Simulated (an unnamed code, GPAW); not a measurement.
# Energy-loss spectra of Ca3TiS (model structure) at finite momentum

What would EELS show for Ca3TiS (model structure) at finite q? The structure is a model built here, which may or may not match a known phase. It was built so: All O replaced by S and Sn replaced by Ti in the Pm-3m structure of Ca3SnO. The cell is first relaxed with the unnamed code.

Program: GPAW 26.7.0. Level of theory: DFT, PBE, plane-wave PAW (GPAW data sets), scalar-relativistic, RPA, finite momentum transfer. Results are calculated unless marked as measured.

**1. The starting structure**

The structure is cubic, space group Pm-3m (No. 221). The conventional cell has a = 5.190 Å, b = 5.190 Å, c = 5.190 Å, α = 90.00°, β = 90.00°, γ = 90.00°. Nearest to Ti lie 12 Ca at 3.67 Å. Nearest to Ca lie 2 S at 2.60 Å. Nearest to S lie 6 Ca at 2.60 Å. All O replaced by S and Sn replaced by Ti in the Pm-3m structure of Ca3SnO. Farther neighbours and most contacts between anions are not listed.

As a file:

```cif
data_structure
_symmetry_space_group_name_H-M 'Pm-3m'
_symmetry_Int_Tables_number 221
_cell_length_a 5.1901
_cell_length_b 5.1901
_cell_length_c 5.1901
_cell_angle_alpha 90.000
_cell_angle_beta 90.000
_cell_angle_gamma 90.000
_cell_volume 139.81
loop_
_atom_site_label
_atom_site_type_symbol
_atom_site_symmetry_multiplicity
_atom_site_Wyckoff_symbol
_atom_site_fract_x
_atom_site_fract_y
_atom_site_fract_z
_atom_site_occupancy
Ti1 Ti 1 a 0.00000 0.00000 0.00000 1
Ca1 Ca 3 c 0.50000 0.50000 0.00000 1
S1 S 1 b 0.50000 0.50000 0.50000 1
```

**2. Relaxation**

Spectra hang on bond lengths, so the cell is first brought to its minimum.

This step: DFT, PBE, plane-wave PAW, default files, scalar-relativistic, relaxation (unnamed code).

The input, input.yaml:

```yaml
crystal:
  lattice:
    - [5.19012005, 0.0, 0.0]
    - [0.0, 5.19012005, 0.0]
    - [0.0, 0.0, 5.19012005]
  atoms:
    - { symbol: Ti, position: [0.0, 0.0, 0.0] }
    - { symbol: Ca, position: [0.5, 0.5, 0.0] }
    - { symbol: Ca, position: [0.5, 0.0, 0.5] }
    - { symbol: Ca, position: [0.0, 0.5, 0.5] }
    - { symbol: S, position: [0.5, 0.5, 0.5] }
kpoints:
  mp_grid: { grid: [5, 5, 5] }
scf:
  occupations: { method: fermi_dirac, width: 0.05 }
hamiltonian:
  xc: pbe
output:
  forces: true
  stress: true
  write_density: true
  write_potential: true
  elf: true
  volumetric_format: npy
relax:
  f_tol: 0.02
  max_steps: 50
  cell: {}
```

Started as:

```sh
$ dft run input.yaml --threads 1 --pin off --max-ram 4096MiB --backend cpu --events-out ev --progress --plain --runs-dir out
```

Numbers of over 12 decimals in the logs are rounded to 6 here.

What it wrote:

```text
Engine: dft, aarch64-unknown-linux-gnu
Pseudopotentials: kind: paw
Pseudopotential: Ti, paw, valence charge 12, recommended cutoff 420 eV (normal), Ti.paw
Pseudopotential: Ca, paw, valence charge 10, recommended cutoff 420 eV (normal), Ca.paw
Pseudopotential: S, paw, valence charge 6, recommended cutoff 420 eV (normal), S.paw
Functional definition: PBE
  parameter kappa = 0.804
[...]
F+E_penalty+E_count = -8853.38107654 eV   max|allowed force component| = 4.207e-30 eV/Å   (the final SCF, on the basis selected at the relaxed cell)
  cell:  # Å, volume = 157.6684 Å³
    - [5.402336, 0, 0]
    - [0, 5.402336, 0]
    - [0, 0, 5.402336]
  atoms:
    - { symbol: Ti, position: [0, 0, 0] }
    - { symbol: Ca, position: [0.5, 0.5, 0] }
    - { symbol: Ca, position: [0.5, 0, 0.5] }
    - { symbol: Ca, position: [0, 0.5, 0.5] }
    - { symbol: S, position: [0.5, 0.5, 0.5] }
[key lines of the parts left out:]
SCF converged after 6 iterations
Free energy (F): -8853.381077 eV
Fermi energy:    6.244838 eV
P = ⅓ Tr σ = 0.0219 GPa (0.219 kbar)
```

Elapsed: 9.5 s, on 1 thread of Arm Neoverse V2, shared host; peak memory 0.4 GiB.

Relaxation path:

| step | energy less that of the first step (eV) | largest force component (eV/Å) | pressure (GPa) | volume (Å³) |
| --- | --- | --- | --- | --- |
| 1 | 0.0000 | 0.0000 | 5.22 | 139.81 |
| 2 | -0.2642 | 0.0000 | 0.08 | 157.35 |
| 3 | -0.2643 | 0.0000 | 0.01 | 157.67 |
| 4* | -0.2652 | 0.0000 | 0.02 | 157.67 |

Relaxation steps marked * repeat the geometry before them on a plane-wave basis chosen anew for their cell, so energy and pressure can jump there.

Forces are held to the 48 operations that the run works with; a distortion that breaks them can't arise in this run.

| conventional cell, symmetrised | before | after | change |
| --- | --- | --- | --- |
| a (Å) | 5.190 | 5.402 | +4.1 % |
| b (Å) | 5.190 | 5.402 | +4.1 % |
| c (Å) | 5.190 | 5.402 | +4.1 % |
| volume (Å³/atom) | 27.96 | 31.53 | +12.8 % |

Final coordinates:

```cif
data_structure
_symmetry_space_group_name_H-M 'P 1'
_symmetry_Int_Tables_number 1
_cell_length_a 5.4023
_cell_length_b 5.4023
_cell_length_c 5.4023
_cell_angle_alpha 90.000
_cell_angle_beta 90.000
_cell_angle_gamma 90.000
_cell_volume 157.67
loop_
_atom_site_label
_atom_site_type_symbol
_atom_site_fract_x
_atom_site_fract_y
_atom_site_fract_z
_atom_site_occupancy
Ti1 Ti 0.00000 0.00000 0.00000 1
Ca2 Ca 0.50000 0.50000 0.00000 1
Ca3 Ca 0.50000 0.00000 0.50000 1
Ca4 Ca 0.00000 0.50000 0.50000 1
S5 S 0.50000 0.50000 0.50000 1
```

The relaxation ends with a pressure of 0.02 GPa.

**3. Ground state**

First the ground state: is it a metal or has it a gap?

This step: DFT, PBE, plane-wave PAW (GPAW data sets), scalar-relativistic, ground state (GPAW 26.7.0).

The input, gs.py:

```python
from ase import Atoms
from ase.dft.bandgap import bandgap
from gpaw import GPAW, PW, FermiDirac

atoms = Atoms(['Ti', 'Ca', 'Ca', 'Ca', 'S'],
              cell=[[5.40233573, 0.00000000, 0.00000000],
                    [0.00000000, 5.40233573, 0.00000000],
                    [0.00000000, 0.00000000, 5.40233573]],
              scaled_positions=[[1.00000000, 1.00000000, 1.00000000],
                                [0.50000000, 0.50000000, 0.00000000],
                                [0.50000000, 1.00000000, 0.50000000],
                                [1.00000000, 0.50000000, 0.50000000],
                                [0.50000000, 0.50000000, 0.50000000]],
              pbc=[True, True, True])
atoms.calc = GPAW(mode=PW(450), xc='PBE', kpts={'size': (4, 4, 4), 'gamma': True},
                  occupations=FermiDirac(0.05), maxiter=150, txt='gs.txt')
print('energy (eV)', atoms.get_potential_energy())
print('Fermi level (eV)', atoms.calc.get_fermi_level())
print('valence electrons', atoms.calc.get_number_of_electrons())
print('gap (eV)', bandgap(atoms.calc, output=None)[0])
print('direct gap (eV)', bandgap(atoms.calc, direct=True, output=None)[0])
atoms.calc.write('gs.gpw')
```

Started as:

```sh
$ OMP_NUM_THREADS=1 python gs.py
```

What it wrote:

```text
__  _  _
 | _ |_)|_||  |
 |__||  | ||/\| - 26.7.0

Versions:
  Python: 3.12.14
  ASE:    3.29.0
  Numpy:  2.5.5
  Scipy:  1.18.1
  Libxc:  7.0.0

Input parameters:
  mode=PW(ecut=450.000000),
  kpts=MonkhorstPack(size=(4, 4, 4), gamma=True),
  maxiter=150,
  occupations=Occupations(name='fermi-dirac', width=0.05, fixmagmom=False),
  xc=XC(name='PBE')

Diagonalizing LCAO Hamiltonian
Converting LCAO to pw mode
[...]
| band index |      eig [eV] | occ [0-2] |
|          0 |       -53.323 |     2.000 |
|        ... |               |           |
|         18 |         0.582 |     2.000 |
|         19 |         0.582 |     2.000 |
[...]
|         30 |         6.578 |     0.000 |
|         31 |         6.578 |     0.000 |

No gap
No difference between direct/indirect transitions

--- standard output ---
energy (eV) -17.790472
Fermi level (eV) 4.314422
valence electrons 48.0
gap (eV) 0.0
direct gap (eV) 0.0
[key lines of the parts left out:]
Converged in 19 steps
Free energy:     -17.858287
dipole moment: (-34.924428, -34.924428, -34.924428)  # |e|*Ang
```

Numbers from this step:

* energy: -17.79 eV
* Fermi energy: 4.314 eV
* electrons: 48

There are states at the Fermi level within the smearing, so the occupations stay smeared.

**4. Bands for the response**

The response needs many more empty bands than the density does.

This step: DFT, PBE, plane-wave PAW (GPAW data sets), scalar-relativistic, bands at fixed density (GPAW 26.7.0).

The input, nscf.py:

```python
from ase.dft.bandgap import bandgap
from gpaw import GPAW, FermiDirac

calc = GPAW('gs.gpw').fixed_density(kpts={'size': (6, 6, 6), 'gamma': True}, nbands=81, convergence={'bands': 75},
                                    occupations=FermiDirac(0.05), txt='nscf.txt')
print('gap (eV)', bandgap(calc, output=None)[0])
print('direct gap (eV)', bandgap(calc, direct=True, output=None)[0])
print('top band over the Fermi level (eV)', min(calc.get_eigenvalues(kpt=k)[74] for k in range(len(calc.get_ibz_k_points()))) - calc.get_fermi_level())
calc.write('full.gpw', mode='all')
```

Started as:

```sh
$ OMP_NUM_THREADS=1 python nscf.py
```

What it wrote:

```text
Diagonalizing LCAO Hamiltonian
Converting LCAO to pw mode
convergence criteria:
- Maximum integral of absolute [eigenst]ate change: 4e-08 eV^2 / valence electron
maximum number of iterations: 150

SCF iterations
|iter     |      energy | eigst |  dens |
|iter:   1||             | +3.42 |       |
|iter:   2||             | +2.21 |       |
|iter:   3||             | +1.23 |       |
[...]
|iter:  15||             | -6.73 |       |
|iter:  16||             | -7.20 |       |
|iter:  17||             | -7.61c|       |
SCF steps: 17
  __  _  _
 | _ |_)|_||  |
 |__||  | ||/\| - 26.7.0

Versions:
  Python: 3.12.14
  ASE:    3.29.0
  Numpy:  2.5.5
  Scipy:  1.18.1
  Libxc:  7.0.0

Input parameters:
  mode=PW(ecut=450.000000),
  convergence={'bands': 75},
  gpts=array([27, 27, 27]),
  kpts=MonkhorstPack(size=(6, 6, 6), gamma=True),
  maxiter=150,
  nbands=81,
  occupations=Occupations(name='fermi-dirac', width=0.05, fixmagmom=False),
  parallel={},
  xc=XC(name='PBE')

--- standard output ---
gap (eV) 0.0
direct gap (eV) 0.0
top band over the Fermi level (eV) 17.548657
```

**5. Loss at finite momentum**

At finite momentum transfer the loss function −Im 1/ε shows plasmons and single-particle transitions.

This step: DFT, PBE, plane-wave PAW (GPAW data sets), scalar-relativistic, RPA, finite momentum transfer (GPAW 26.7.0).

The input, eels.py:

```python
import numpy as np
from gpaw.response.df import DielectricFunction

df = DielectricFunction('full.gpw', frequencies={'type': 'nonlinear', 'domega0': 0.03, 'omega2': 8},
                        ecut=50,
                        eta=0.1,
                        nbands=75,
                        txt='df.txt')
for i, q_c in enumerate([[0.0000000000, 0.0000000000, 0.1666666667], [0.0000000000, 0.0000000000, 0.3333333333], [0.0000000000, 0.0000000000, 0.5000000000], [0.0000000000, 0.0000000000, 0.6666666667], [0.0000000000, 0.0000000000, 1.0000000000]]):
    df.get_eels_spectrum(xc='RPA', q_c=np.array(q_c), filename=f'eels_{i}.csv')
```

Started as:

```sh
$ OMP_NUM_THREADS=1 python eels.py
```

What it wrote:

```text
Using integrator: PointIntegrator
NonLinearFrequencyDescriptor(from 0.000 to 77.231 eV, 516 points)
Nonperiodic BCs:  [False False False]
Using integrator: PointIntegrator
NonLinearFrequencyDescriptor(from 0.000 to 77.231 eV, 516 points)
Nonperiodic BCs:  [False False False]
Using integrator: PointIntegrator

Calculating chi0 body with:
    Ground state adapter containing:
    Number of spins: 1
    Number of kpoints: 216
    Number of irreducible kpoints: 20
    Number of completely occupied states: 21
    Number of partially occupied states: 29

    Linear response parametrization:
    q_c: [0.0, 0.0, 0.1666666667]
    Number of frequency points: 516
    Planewave cutoff: 50.0
    Number of bands: 75
    Number of planewaves: 130
    Broadening (eta): 0.1

Integrating chi0 body.

Symmetries of q_c:
    Direct symmetries (Uq -> q): 8
    Indirect symmetries (TUq -> q): 0
In total 8 allowed symmetries.

60 groups of equivalent kpoints. 72.222222% reduction.

Integral kind: spectral function
```

Read-outs, printed or worked out from the files:

- centre of weight of the strongest loss peak in the window: 11.71 eV

The loss function −Im 1/ε(q,E) has structure finer than the step of the table below, so its rows give means over 1 eV, whole bins alone (the curve runs from 0 to 17.5 eV). Peaks (eV: height): q = 0.19 Å⁻¹ 6.8: 0.741, 11.6: 2.58, 13.4: 1.14; q = 0.39 Å⁻¹ 11.6: 2.08; q = 0.58 Å⁻¹ 9.4: 0.923, 11.4: 1.63, 12.8: 1.30; q = 0.78 Å⁻¹ 11.8: 1.55.

The momentum lies along (0.00, 0.00, 1.00); shown as far as the bands summed reach, 17 eV; sum at mesh points, not converged in k. The loss function −Im 1/ε(q,E) by energy loss; means over each step:

| energy loss (eV) | q = 0.19 Å⁻¹ | q = 0.39 Å⁻¹ | q = 0.58 Å⁻¹ | q = 0.78 Å⁻¹ |
| --- | --- | --- | --- | --- |
| 1 | 0.0585 | 0.0715 | 0.0776 | 0.0740 |
| 2 | 0.155 | 0.137 | 0.114 | 0.0990 |
| 3 | 0.192 | 0.163 | 0.154 | 0.149 |
| 4 | 0.233 | 0.224 | 0.193 | 0.179 |
| 5 | 0.244 | 0.261 | 0.273 | 0.266 |
| 6 | 0.519 | 0.442 | 0.393 | 0.356 |
| 7 | 0.554 | 0.521 | 0.386 | 0.340 |
| 8 | 0.521 | 0.638 | 0.613 | 0.490 |
| 9 | 0.658 | 0.719 | 0.788 | 0.605 |
| 10 | 0.968 | 0.819 | 0.806 | 0.814 |
| 11 | 1.57 | 1.51 | 1.30 | 1.06 |
| 12 | 2.07 | 1.64 | 1.33 | 1.23 |
| 13 | 0.968 | 1.04 | 0.915 | 0.792 |
| 14 | 0.609 | 0.610 | 0.625 | 0.604 |
| 15 | 0.488 | 0.492 | 0.508 | 0.537 |
| 16 | 0.374 | 0.408 | 0.434 | 0.450 |

**6. Loss with ALDA**

ALDA on top of RPA lets exchange and correlation respond too.

This step: DFT, PBE, plane-wave PAW (GPAW data sets), scalar-relativistic, linear-response TDDFT with the ALDA kernel, finite momentum transfer (GPAW 26.7.0).

The input, eels.py:

```python
import numpy as np
from gpaw.response.df import DielectricFunction

df = DielectricFunction('full.gpw', frequencies={'type': 'nonlinear', 'domega0': 0.03, 'omega2': 8},
                        ecut=50,
                        eta=0.1,
                        nbands=75,
                        txt='df.txt')
for i, q_c in enumerate([[0.0000000000, 0.0000000000, 0.3333333333], [0.0000000000, 0.0000000000, 0.5000000000]]):
    df.get_eels_spectrum(xc='ALDA', q_c=np.array(q_c), filename=f'eels_{i}.csv')
```

Started as:

```sh
$ OMP_NUM_THREADS=1 python eels.py
```

What it wrote:

```text
Using integrator: PointIntegrator
NonLinearFrequencyDescriptor(from 0.000 to 77.231 eV, 516 points)
Nonperiodic BCs:  [False False False]
Using integrator: PointIntegrator
NonLinearFrequencyDescriptor(from 0.000 to 77.231 eV, 516 points)
Nonperiodic BCs:  [False False False]
Using integrator: PointIntegrator

Calculating chi0 body with:
    Ground state adapter containing:
    Number of spins: 1
    Number of kpoints: 216
    Number of irreducible kpoints: 20
    Number of completely occupied states: 21
    Number of partially occupied states: 29

    Linear response parametrization:
    q_c: [0.0, 0.0, 0.3333333333]
    Number of frequency points: 516
    Planewave cutoff: 50.0
    Number of bands: 75
    Number of planewaves: 122
    Broadening (eta): 0.1

Integrating chi0 body.

Symmetries of q_c:
    Direct symmetries (Uq -> q): 8
    Indirect symmetries (TUq -> q): 0
In total 8 allowed symmetries.

60 groups of equivalent kpoints. 72.222222% reduction.

Integral kind: spectral function
```

Numbers from this step:

```
centre of weight of the strongest loss peak in the window : 11.38 eV
```

The momentum lies along (0.00, 0.00, 1.00); shown as far as the bands summed reach, 17 eV; sum at mesh points, not converged in k. The loss function −Im 1/ε(q,E) by energy loss; read off at these points:

| energy loss (eV) | q = 0.39 Å⁻¹ | q = 0.58 Å⁻¹ |
| --- | --- | --- |
| 0.00 | 0 | 0 |
| 0.50 | 0.0355 | 0.0414 |
| 1.00 | 0.0809 | 0.105 |
| 1.50 | 0.103 | 0.0958 |
| 2.00 | 0.141 | 0.130 |
| 2.50 | 0.133 | 0.132 |
| 3.00 | 0.148 | 0.157 |
| 3.50 | 0.235 | 0.204 |
| 4.00 | 0.213 | 0.200 |
| 4.50 | 0.234 | 0.245 |
| 5.00 | 0.243 | 0.284 |
| 5.50 | 0.287 | 0.348 |
| 6.00 | 0.567 | 0.450 |
| 6.50 | 0.499 | 0.402 |
| 7.00 | 0.583 | 0.383 |
| 7.50 | 0.663 | 0.556 |
| 8.00 | 0.699 | 0.753 |
| 8.50 | 0.645 | 0.702 |
| 9.00 | 0.715 | 0.842 |
| 9.50 | 0.810 | 0.944 |
| 10.00 | 0.811 | 0.741 |
| 10.50 | 1.24 | 1.14 |
| 11.00 | 1.56 | 1.38 |
| 11.33 | 1.93 | 1.61 |
| 11.50 | 2.00 | 1.53 |
| 12.00 | 1.52 | 1.08 |
| 12.50 | 1.04 | 0.862 |
| 13.00 | 0.962 | 0.648 |
| 13.50 | 0.731 | 0.666 |
| 14.00 | 0.499 | 0.501 |
| 14.50 | 0.508 | 0.501 |
| 15.00 | 0.423 | 0.420 |
| 15.50 | 0.532 | 0.554 |
| 16.00 | 0.367 | 0.353 |
| 16.50 | 0.421 | 0.411 |
| 17.00 | 0.424 | 0.447 |

The loss function −Im 1/ε(q,E) (q = 0.39 Å⁻¹) has its highest peak at 11.6 eV.

**7. Outcome**

- centre of weight of the strongest loss peak in the window (loss at finite momentum, q = 0.19 per Å): 11.7 eV
- centre of weight of the strongest loss peak in the window (loss with ALDA, q = 0.39 per Å): 11.4 eV

In words: At q = 0.19 Å⁻¹ the loss function has distinct maxima near 6.8 eV, 9.8 eV, 11.7 eV and 13.4 eV. Loss at finite momentum: the centre of weight of the main loss peak, taken over the points above half height, moves from 11.7 eV at q = 0.19 Å⁻¹ to 11.5 eV at 0.78 Å⁻¹. Heights and fine structure depend on the k-mesh and the broadening typed. The window ends at 17 eV, and stronger loss can lie above it. 

[Machine, clock and banner lines and Python warnings are left out of the logs.]

[Logs are printed without paths, hosts, clocks, repeated set-up lines and the standing remarks that a program may print on its own settings, such as how far it seeks lower states.]

[Hosts, paths, dates, database ids (printed as entryN), source tags and the programs' standing remarks are cut or masked in the printed files.]
